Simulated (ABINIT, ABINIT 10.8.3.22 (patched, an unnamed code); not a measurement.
# CsBr (Pm-3m): G0W0 with ABINIT, start to end

Wanted: ground state, empty states, screening and self-energy for CsBr (Pm-3m).

Method: PBE and many-body steps on it, plane waves, in ABINIT 10.8.3.22 (patched build).

The database entry behind the starting cell differs from later determinations by our own check (0.1 to 0.3 % short, probably kX units), so it need not match the best structure at ambient conditions.

## Step 1: Starting point

It takes space group Pm-3m (No. 221, cubic). Conventional cell: a = 4.286 Å, b = 4.286 Å, c = 4.286 Å, α = 90.00°, β = 90.00°, γ = 90.00°. Nearest to Cs lie 8 Br at 3.71 Å. Br has 8 Cs at 3.71 Å nearest. Farther neighbours and most contacts between anions are not listed.

The cell and positions come from the Crystallography Open Database and are kept as given unless a step says otherwise. Spin-orbit coupling is left out unless a step names it.

## Step 2: Ground state

This step: ABINIT 10.8.3.22 (patched build); DFT, PBE, plane waves, norm-conserving pseudopotentials.

The ground-state density comes first.

The input, run.abi:

```
acell 3*1.0 Angstrom
rprim 
  4.286000000000 0.000000000000 0.000000000000
  0.000000000000 4.286000000000 0.000000000000
  0.000000000000 0.000000000000 4.286000000000
ntypat 2
znucl 55 35
natom 2
typat 1 2
xred 
  0.000000000000 0.000000000000 0.000000000000
  0.500000000000 0.500000000000 0.500000000000
pp_dirpath "pseudos"
pseudos "Cs.upf, Br.upf"
ecut 19
ngkpt 6 6 6
nshiftk 1
shiftk 0 0 0
kptopt 1
chksymbreak 0
nband 13
occopt 1
tolvrs 1e-10
nstep 60
prtwf 0
optforces 0
optstress 0
indata_prefix "in"
outdata_prefix "out"
tmpdata_prefix "tmp"
```

On the command line:

```bash
$ abinit run.abi > log
```

Numbers of over 12 decimals in the logs are rounded to 6 here.

The log of the run:

```text
.Version 10.8.3.22 of ABINIT. v10.8.2 released Aug 2026.

 Symmetries : space group Pm -3 m (#221); Bravais cP (primitive cubic)
================================================================================
 Values of the parameters that define the memory need of the present run
     intxc =       0    ionmov =       0      iscf =       7    lmnmax =       8
     lnmax =       8     mgfft =      32  mpssoang =       4    mqgrid =    3001
     natom =       2  nloc_mem =       1    nspden =       1   nspinor =       1
    nsppol =       1      nsym =      48    n1xccc =    2501    ntypat =       2
    occopt =       1   xclevel =       2
-    mband =          13        mffmem =           1         mkmem =          20
       mpw =        2120          nfft =       32768          nkpt =          20
================================================================================
  Rough estimation (10% accuracy) of disk space for files :
================================================================================

--------------------------------------------------------------------------------
------------- Echo of variables that govern the present computation ------------
--------------------------------------------------------------------------------
 -outvars: echo values of preprocessed input variables --------
            acell      1.8897261259E+00  1.8897261259E+00  1.8897261259E+00 Bohr

      chksymbreak           0
             ecut      1.90000000E+01 Hartree
-          fftalg         112

              ixc     -101130
              kpt      0.00000000E+00  0.00000000E+00  0.00000000E+00
                       1.66666667E-01  0.00000000E+00  0.00000000E+00
                       3.33333333E-01  0.00000000E+00  0.00000000E+00
                       5.00000000E-01  0.00000000E+00  0.00000000E+00
                       1.66666667E-01  1.66666667E-01  0.00000000E+00
                       3.33333333E-01  1.66666667E-01  0.00000000E+00
                       5.00000000E-01  1.66666667E-01  0.00000000E+00
                       3.33333333E-01  3.33333333E-01  0.00000000E+00
                       5.00000000E-01  3.33333333E-01  0.00000000E+00
   [... 9 further rows ...]
                       5.00000000E-01  5.00000000E-01  3.33333333E-01
                       5.00000000E-01  5.00000000E-01  5.00000000E-01
         kptrlatt        6    0    0      0    6    0      0    0    6
          kptrlen      4.85961971E+01
P           mkmem          20
            natom           2
            nband          13
            ngfft          32      32      32
             nkpt          20
            nstep          60
             nsym          48
           ntypat           2
              occ      2.000000  2.000000  2.000000  2.000000  2.000000  2.000000
                       2.000000  2.000000  0.000000  0.000000  0.000000  0.000000
                       0.000000
        optforces           0
        optstress           0
            prtwf           0
            rprim      4.2860000000E+00  0.0000000000E+00  0.0000000000E+00
[...]
spgroup         221

           tolvrs      1.00000000E-10

             xred      0.0000000000E+00  0.0000000000E+00  0.0000000000E+00
[...]
znucl       55.00000   35.00000

================================================================================

 chkinp: Checking input parameters for consistency.

================================================================================
== DATASET  1 ==================================================================
-   mpi_nproc: 1, omp_nthreads: -1 (-1 if OMP is not activated)

--- !DatasetInfo
iteration_state: {dtset: 1, }
dimensions: {natom: 2, nkpt: 20, mband: 13, nsppol: 1, nspinor: 1, nspden: 1, mpw: 2120, }
cutoff_energies: {ecut:  19.0, pawecutdg:  -1.0, }
electrons: {nelect:   1.60000000E+01, charge:   0.00000000E+00, occopt:   1.00000000E+00, tsmear:   1.00000000E-02, }

 Real(R)+Recip(G) space primitive vectors, cartesian coordinates (Bohr,Bohr^-1):
 R(1)=  8.0993662  0.0000000  0.0000000  G(1)=  0.1234665  0.0000000  0.0000000
 R(2)=  0.0000000  8.0993662  0.0000000  G(2)=  0.0000000  0.1234665  0.0000000
 R(3)=  0.0000000  0.0000000  8.0993662  G(3)=  0.0000000  0.0000000  0.1234665
 Unit cell volume ucvol=  5.3131625E+02 bohr^3
 Angles (23,13,12)=  9.00000000E+01  9.00000000E+01  9.00000000E+01 degrees

 getcut: wavevector=  0.0000  0.0000  0.0000  ngfft=  32  32  32
         ecut(hartree)=     19.000   => boxcut(ratio)=   2.01352

--- Pseudopotential description ------------------------------------------------
- Cs Generated using ONCVPSP code by D. R. Hamann
- 55.00000   9.00000  171031                  znucl, zion, pspdat
12 -101130 3 -1 2414                          pspcod,pspxc,lmax,lloc,mmax
     nproj     2     2     2     2
  pspatm : epsatm=   22.81663564
         --- l  ekb(1:nproj) -->
[...]
pspatm: atomic psp has been read  and splines computed

- Br Generated using ONCVPSP code by D. R. Hamann
- 35.00000   7.00000  171031                  znucl, zion, pspdat
12 -101130 2 -1 1098                          pspcod,pspxc,lmax,lloc,mmax
     nproj     2     2     2     0
  pspatm : epsatm=   11.64859065
         --- l  ekb(1:nproj) -->
[...]
2    2.589748    0.385882
 pspatm: atomic psp has been read  and splines computed

   5.51443621E+02                                ecore*ucvol(ha*bohr**3)
--------------------------------------------------------------------------------

_setup2: Arith. and geom. avg. npw (full set) are    2102.032    2102.007

================================================================================

--- !BeginCycle
iteration_state: {dtset: 1, }
solver: {iscf: 7, nstep: 60, nline: 4, wfoptalg: 0, }
tolerances: {tolvrs: 1.00E-10, }

     iter   Etot(hartree)      deltaE(h)  residm     vres2
 ETOT  1  -39.218000574492    -3.922E+01 3.173E-02 4.995E+01
 ETOT  2  -39.238769411973    -2.077E-02 1.849E-03 1.033E+00
 ETOT  3  -39.238977399909    -2.080E-04 2.454E-03 2.544E-01
 ETOT  4  -39.239014366651    -3.697E-05 2.180E-03 5.474E-03
 ETOT  5  -39.239015105609    -7.390E-07 1.723E-03 1.086E-04
 ETOT  6  -39.239015121803    -1.619E-08 6.649E-04 6.972E-06
 ETOT  7  -39.239015122625    -8.229E-10 2.507E-04 1.429E-07
 ETOT  8  -39.239015122660    -3.467E-11 8.718E-05 1.956E-09
 ETOT  9  -39.239015122662    -1.677E-12 3.300E-05 5.953E-11

 At SCF step    9       vres2   =  5.95E-11 < tolvrs=  1.00E-10 =>converged.

--- !ResultsGS
iteration_state: {dtset: 1, }
comment   : Summary of ground state results
lattice_vectors:
- [  8.0993662,   0.0000000,   0.0000000, ]
- [  0.0000000,   8.0993662,   0.0000000, ]
- [  0.0000000,   0.0000000,   8.0993662, ]
lattice_lengths: [   8.09937,    8.09937,    8.09937, ]
lattice_angles: [ 90.000,  90.000,  90.000, ] # degrees, (23, 13, 12)
lattice_volume:   5.3131625E+02
convergence: {deltae: -1.677E-12, res2:  5.953E-11, residm:  3.300E-05, diffor:  0.000E+00, }
etotal    :  -3.92390151E+01
entropy   :   0.00000000E+00
fermie    :   5.01902092E-02
cartesian_stress_tensor: null
pressure_GPa: null
xred      :
- [  0.0000E+00,   0.0000E+00,   0.0000E+00, Cs]
- [  5.0000E-01,   5.0000E-01,   5.0000E-01, Br]
cartesian_forces: null
force_length_stats: {min: null, max: null, mean: null, }

 Integrated electronic density in atomic spheres:
 ------------------------------------------------
 Atom  Sphere_radius  Integrated_density
    1        2.00000          4.53484597
    2        2.00000          4.27415450
================================================================================

 ----iterations are completed or convergence reached----

 Mean square residual over all n,k,spin=   35.821E-08; max=  33.003E-06
 reduced coordinates (array xred) for    2 atoms
       0.000000000000      0.000000000000      0.000000000000
       0.500000000000      0.500000000000      0.500000000000
 rms dE/dt=  0.0000E+00; max dE/dt=  0.0000E+00; dE/dt below (all hartree)
    1       0.000000000000      0.000000000000      0.000000000000
    2       0.000000000000      0.000000000000      0.000000000000

 cartesian coordinates (angstrom) at end:
    1      0.000000     0.000000     0.000000
    2      2.143000     2.143000     2.143000
 length scales=  1.889726125908  1.889726125908  1.889726125908 bohr
              =  1.000000000000  1.000000000000  1.000000000000 angstroms
 prteigrs : about to open file out_EIG
 Fermi (or HOMO) energy (hartree) =   0.05019   Average Vxc (hartree)=  -0.30060
 Eigenvalues (hartree) for nkpt=  20  k points:
 kpt#   1, nband= 13, wtk=  0.00463, kpt=  0.0000  0.0000  0.0000 (reduced coord)
  -0.67626   -0.40436   -0.18348   -0.18348   -0.18348    0.05019    0.05019    0.05019
   0.21655    0.23134    0.23134    0.38629    0.38629
 prteigrs : prtvol=0 or 1, do not print more k-points.

--- !EnergyTerms
iteration_state     : {dtset: 1, }
comment             : Components of total free energy in Hartree
kinetic             :  9.59035820555022E+00
hartree             :  4.41320230965593E+00
xc                  : -1.21208947219005E+01
Ewald energy        : -2.90079862032438E+01
psp_core            :  1.03788208320150E+00
local_psp           : -1.85936603533740E+01
non_local_psp       :  5.44208355744890E+00
total_energy        : -3.92390151226618E+01
total_energy_eV     : -1.06774799641464E+03
band_energy         : -3.11270047544554E+00

== END DATASET(S) ==============================================================
================================================================================

 -outvars: echo values of variables after computation  --------
           etotal     -3.9239015123E+01
            nband          13
             nkpt          20
          spgroup         221
 [... the other variables as echoed above ...]

 Calculation completed.
```

Elapsed: 22 s, on 1 MPI rank of Arm Neoverse N1, shared host; peak memory 0.07 GiB.

Numbers from this step:

```yaml
total_energy: -1067.7480 eV
gap: 4.527 eV
k_of_the_valence_top: 0, 0, 0
k_of_the_conduction_bottom: 0, 0, 0
least_direct_gap: 4.527 eV
```

The gap is direct, at Γ.

## Step 3: Bands along the symmetry lines

The cheap functional maps the bands first; the places of the edges decide which points the dearer methods must see.

The input, run.abi:

```
acell 3*1.0 Angstrom
rprim 
  4.286000000000 0.000000000000 0.000000000000
  0.000000000000 4.286000000000 0.000000000000
  0.000000000000 0.000000000000 4.286000000000
ntypat 2
znucl 55 35
natom 2
typat 1 2
xred 
  0.000000000000 0.000000000000 0.000000000000
  0.500000000000 0.500000000000 0.500000000000
pp_dirpath "pseudos"
pseudos "Cs.upf, Br.upf"
ecut 19
iscf -2
irdden 1
kptopt 0
nkpt 50
kpt 
  0.00000000 0.00000000 0.00000000
  0.00000000 0.06250000 0.00000000
  0.00000000 0.12500000 0.00000000
  0.00000000 0.18750000 0.00000000
  0.00000000 0.25000000 0.00000000
  0.00000000 0.31250000 0.00000000
  0.00000000 0.37500000 0.00000000
  0.00000000 0.43750000 0.00000000
  0.00000000 0.50000000 0.00000000
  0.06250000 0.50000000 0.00000000
  0.12500000 0.50000000 0.00000000
  0.18750000 0.50000000 0.00000000
  0.25000000 0.50000000 0.00000000
  0.31250000 0.50000000 0.00000000
  0.37500000 0.50000000 0.00000000
  0.43750000 0.50000000 0.00000000
  0.50000000 0.50000000 0.00000000
  0.43750000 0.43750000 0.00000000
  0.37500000 0.37500000 0.00000000
  0.31250000 0.31250000 0.00000000
  0.25000000 0.25000000 0.00000000
  0.18750000 0.18750000 0.00000000
  0.12500000 0.12500000 0.00000000
  0.06250000 0.06250000 0.00000000
  0.00000000 0.00000000 0.00000000
  0.06250000 0.06250000 0.06250000
  0.12500000 0.12500000 0.12500000
  0.18750000 0.18750000 0.18750000
  0.25000000 0.25000000 0.25000000
  0.31250000 0.31250000 0.31250000
  0.37500000 0.37500000 0.37500000
  0.43750000 0.43750000 0.43750000
  0.50000000 0.50000000 0.50000000
  0.43750000 0.50000000 0.43750000
  0.37500000 0.50000000 0.37500000
  0.31250000 0.50000000 0.31250000
  0.25000000 0.50000000 0.25000000
  0.18750000 0.50000000 0.18750000
  0.12500000 0.50000000 0.12500000
  0.06250000 0.50000000 0.06250000
  0.00000000 0.50000000 0.00000000
  0.50000000 0.50000000 0.50000000
  0.50000000 0.50000000 0.43750000
  0.50000000 0.50000000 0.37500000
  0.50000000 0.50000000 0.31250000
  0.50000000 0.50000000 0.25000000
  0.50000000 0.50000000 0.18750000
  0.50000000 0.50000000 0.12500000
  0.50000000 0.50000000 0.06250000
  0.50000000 0.50000000 0.00000000
istwfk *1
nband 15
nbdbuf 2
tolwfr 1e-08
nstep 40
prtwf 0
prtvol 0
indata_prefix "in"
outdata_prefix "out"
tmpdata_prefix "tmp"
```

On the command line:

```bash
$ abinit run.abi > log
```

The log of the run:

```text
.Version 10.8.3.22 of ABINIT. v10.8.2 released Aug 2026.

 Symmetries : space group Pm -3 m (#221); Bravais cP (primitive cubic)
[... echo of the input left out ...]
== DATASET  1 ==================================================================
-   mpi_nproc: 1, omp_nthreads: -1 (-1 if OMP is not activated)

--- !DatasetInfo
iteration_state: {dtset: 1, }
dimensions: {natom: 2, nkpt: 50, mband: 15, nsppol: 1, nspinor: 1, nspden: 1, mpw: 2176, }
cutoff_energies: {ecut:  19.0, pawecutdg:  -1.0, }
electrons: {nelect:   1.60000000E+01, charge:   0.00000000E+00, occopt:   1.00000000E+00, tsmear:   1.00000000E-02, }

 Real(R)+Recip(G) space primitive vectors, cartesian coordinates (Bohr,Bohr^-1):
 R(1)=  8.0993662  0.0000000  0.0000000  G(1)=  0.1234665  0.0000000  0.0000000
 R(2)=  0.0000000  8.0993662  0.0000000  G(2)=  0.0000000  0.1234665  0.0000000
 R(3)=  0.0000000  0.0000000  8.0993662  G(3)=  0.0000000  0.0000000  0.1234665
 Unit cell volume ucvol=  5.3131625E+02 bohr^3
 Angles (23,13,12)=  9.00000000E+01  9.00000000E+01  9.00000000E+01 degrees

 getcut: wavevector=  0.0000  0.0000  0.0000  ngfft=  32  32  32
         ecut(hartree)=     19.000   => boxcut(ratio)=   2.01352

--- Pseudopotential description ------------------------------------------------
- Cs Generated using ONCVPSP code by D. R. Hamann
- 55.00000   9.00000  171031                  znucl, zion, pspdat
12 -101130 3 -1 2414                          pspcod,pspxc,lmax,lloc,mmax
     nproj     2     2     2     2
  pspatm : epsatm=   22.81663564
         --- l  ekb(1:nproj) -->
             0    6.176104    0.756334
             1    6.263084    0.786397
             2    3.737592    0.906929
[...]
pspatm: atomic psp has been read  and splines computed

- Br Generated using ONCVPSP code by D. R. Hamann
- 35.00000   7.00000  171031                  znucl, zion, pspdat
12 -101130 2 -1 1098                          pspcod,pspxc,lmax,lloc,mmax
     nproj     2     2     2     0
  pspatm : epsatm=   11.64859065
         --- l  ekb(1:nproj) -->
[...]
pspatm: atomic psp has been read  and splines computed

--------------------------------------------------------------------------------

================================================================================
 prteigrs : about to open file out_EIG
 Non-SCF case, kpt    1 (  0.00000  0.00000  0.00000), residuals and eigenvalues=
  9.17E-09  6.53E-09  3.83E-09  5.51E-09  7.50E-09  3.40E-09  7.92E-09  7.44E-09
  7.36E-09  4.75E-09  6.63E-09  5.88E-09  7.30E-09  1.58E-08  6.58E-07
 -6.7626E-01 -4.0436E-01 -1.8348E-01 -1.8348E-01 -1.8348E-01  5.0190E-02
  5.0190E-02  5.0190E-02  2.1655E-01  2.3134E-01  2.3134E-01  3.8629E-01
[...]
Non-SCF case, kpt    2 (  0.00000  0.06250  0.00000), residuals and eigenvalues=
  5.90E-09  7.93E-09  9.14E-09  7.10E-09  7.95E-09  8.62E-09  2.59E-09  6.00E-09
[...]
5.92E-09  4.52E-09  7.33E-09  4.57E-09  7.58E-09  5.66E-09  3.73E-09  5.25E-09
  3.30E-09  4.50E-09  8.26E-09  6.19E-09  4.89E-09  7.94E-09  4.68E-07
[...]
Non-SCF case, kpt   49 (  0.50000  0.50000  0.06250), residuals and eigenvalues=
[...]
Non-SCF case, kpt   50 (  0.50000  0.50000  0.00000), residuals and eigenvalues=
[...]
-6.7259E-01 -4.0061E-01 -2.0515E-01 -2.0515E-01 -1.7714E-01  2.9133E-02
  2.9133E-02  5.0045E-02  2.4425E-01  2.5289E-01  3.1652E-01  3.1652E-01
[...]
--- !ResultsGS
iteration_state: {dtset: 1, }
comment   : Summary of ground state results
lattice_vectors:
- [  8.0993662,   0.0000000,   0.0000000, ]
- [  0.0000000,   8.0993662,   0.0000000, ]
- [  0.0000000,   0.0000000,   8.0993662, ]
lattice_lengths: [   8.09937,    8.09937,    8.09937, ]
lattice_angles: [ 90.000,  90.000,  90.000, ] # degrees, (23, 13, 12)
lattice_volume:   5.3131625E+02
convergence: {deltae:  0.000E+00, res2:  0.000E+00, residm:  9.983E-09, diffor:  0.000E+00, }
etotal    :  -3.92390151E+01
entropy   :   0.00000000E+00
fermie    :   5.01902092E-02
cartesian_stress_tensor: null
pressure_GPa: null
xred      :
- [  0.0000E+00,   0.0000E+00,   0.0000E+00, Cs]
- [  5.0000E-01,   5.0000E-01,   5.0000E-01, Br]
cartesian_forces: null
force_length_stats: {min: null, max: null, mean: null, }

 Integrated electronic density in atomic spheres:
 ------------------------------------------------
 Atom  Sphere_radius  Integrated_density
[...]
================================================================================

 ----iterations are completed or convergence reached----

 Mean square residual over all n,k,spin=   66.837E-10; max=  99.833E-10
 reduced coordinates (array xred) for    2 atoms
       0.000000000000      0.000000000000      0.000000000000
       0.500000000000      0.500000000000      0.500000000000

 cartesian coordinates (angstrom) at end:
    1      0.000000     0.000000     0.000000
    2      2.143000     2.143000     2.143000
 length scales=  1.889726125908  1.889726125908  1.889726125908 bohr
              =  1.000000000000  1.000000000000  1.000000000000 angstroms
 prteigrs : about to open file out_EIG
 Eigenvalues (hartree) for nkpt=  50  k points:
 kpt#   1, nband= 15, wtk=  1.00000, kpt=  0.0000  0.0000  0.0000 (reduced coord)
[...]
kpt#   2, nband= 15, wtk=  1.00000, kpt=  0.0000  0.0625  0.0000 (reduced coord)
[...]
kpt#   3, nband= 15, wtk=  1.00000, kpt=  0.0000  0.1250  0.0000 (reduced coord)
[...]
kpt#  49, nband= 15, wtk=  1.00000, kpt=  0.5000  0.5000  0.0625 (reduced coord)
  -0.67253   -0.40051   -0.20490   -0.20490   -0.17802    0.02827    0.02827    0.04791
   0.24782    0.25680    0.31729    0.31729    0.45469    0.45474    0.46237
 kpt#  50, nband= 15, wtk=  1.00000, kpt=  0.5000  0.5000  0.0000 (reduced coord)
  -0.67259   -0.40061   -0.20515   -0.20515   -0.17714    0.02913    0.02913    0.05005
   0.24425    0.25289    0.31652    0.31652    0.45661    0.45661    0.46181

== END DATASET(S) ==============================================================
================================================================================

 -outvars: echo values of variables after computation  --------
            nband          15
             nkpt          50
          spgroup         221
 [... the other variables as echoed above ...]

 Calculation completed.
```

Run time: 39 s. Hardware: 1 MPI rank; peak memory 0.08 GiB.

This step gave:

| Quantity | Value |
| --- | --- |
| gap | 4.527 eV |
| k of the valence top | 0, 0, 0 |
| k of the conduction bottom | 0, 0, 0 |
| least direct gap | 4.527 eV |

The gap is 4.527 eV, as in the run before at this level.

The electronic bands at the labelled points (eV, zero at the top of the highest filled band; v1 is the highest filled band, c1 the lowest empty one):

| point | v4 | v3 | v2 | v1 | c1 | c2 | c3 | c4 |
| --- | --- | --- | --- | --- | --- | --- | --- | --- |
| Γ | -6.36 | 0.00 | 0.00 | 0.00 | 4.53 | 4.93 | 4.93 | 9.15 |
| halfway | -6.31 | -0.75 | -0.10 | -0.10 | 5.31 | 5.83 | 6.18 | 8.89 |
| X | -6.25 | -1.32 | -0.21 | -0.21 | 5.94 | 7.32 | 7.78 | 8.19 |
| halfway | -6.22 | -0.93 | -0.42 | -0.11 | 5.86 | 6.31 | 7.92 | 7.94 |
| M | -6.19 | -0.57 | -0.57 | 0.00 | 5.28 | 5.52 | 7.25 | 7.25 |
| halfway | -6.26 | -0.78 | -0.34 | -0.10 | 5.78 | 6.14 | 6.97 | 7.98 |
| Γ | -6.36 | 0.00 | 0.00 | 0.00 | 4.53 | 4.93 | 4.93 | 9.15 |
| halfway | -6.53 | -0.54 | -0.54 | -0.54 | 6.94 | 7.04 | 7.04 | 7.55 |
| R | -6.76 | -1.17 | -1.17 | -1.17 | 8.34 | 8.34 | 8.34 | 9.17 |
| halfway | -6.52 | -0.88 | -0.73 | -0.32 | 6.57 | 6.80 | 7.13 | 8.05 |
| X | -6.25 | -1.32 | -0.21 | -0.21 | 5.94 | 7.32 | 7.78 | 8.19 |
| jump to R | -6.76 | -1.17 | -1.17 | -1.17 | 8.34 | 8.34 | 8.34 | 9.17 |
| halfway | -6.49 | -0.88 | -0.88 | -0.66 | 6.72 | 6.88 | 7.59 | 7.59 |
| M | -6.19 | -0.57 | -0.57 | 0.00 | 5.28 | 5.52 | 7.25 | 7.25 |

[end of part 1 of 2]

[Paths, hosts, dates, memory and timing lines, banners, echoed tables and standing remarks are left out of the program output.]

[Logs are printed without paths, hosts, clocks, repeated set-up lines and the standing remarks that a program may print on its own settings, such as how far it seeks lower states.]

[Runs of the session that timed out or met a known fault of the program may be left out.]

[Hosts, paths, dates, database ids (printed as entryN), source tags and the programs' standing remarks are cut or masked in the printed files.]

[G0W0 gaps are taken among the corrected bands and points alone; a level outside them can change the order at an edge.]

[Where the unnamed code stands beside ABINIT at settings called matched, ABINIT's density can come from a denser mesh and the files from another edition; pairs whose starting gaps differed by over 0.03 eV were left out, so agreement reads better than it is.]
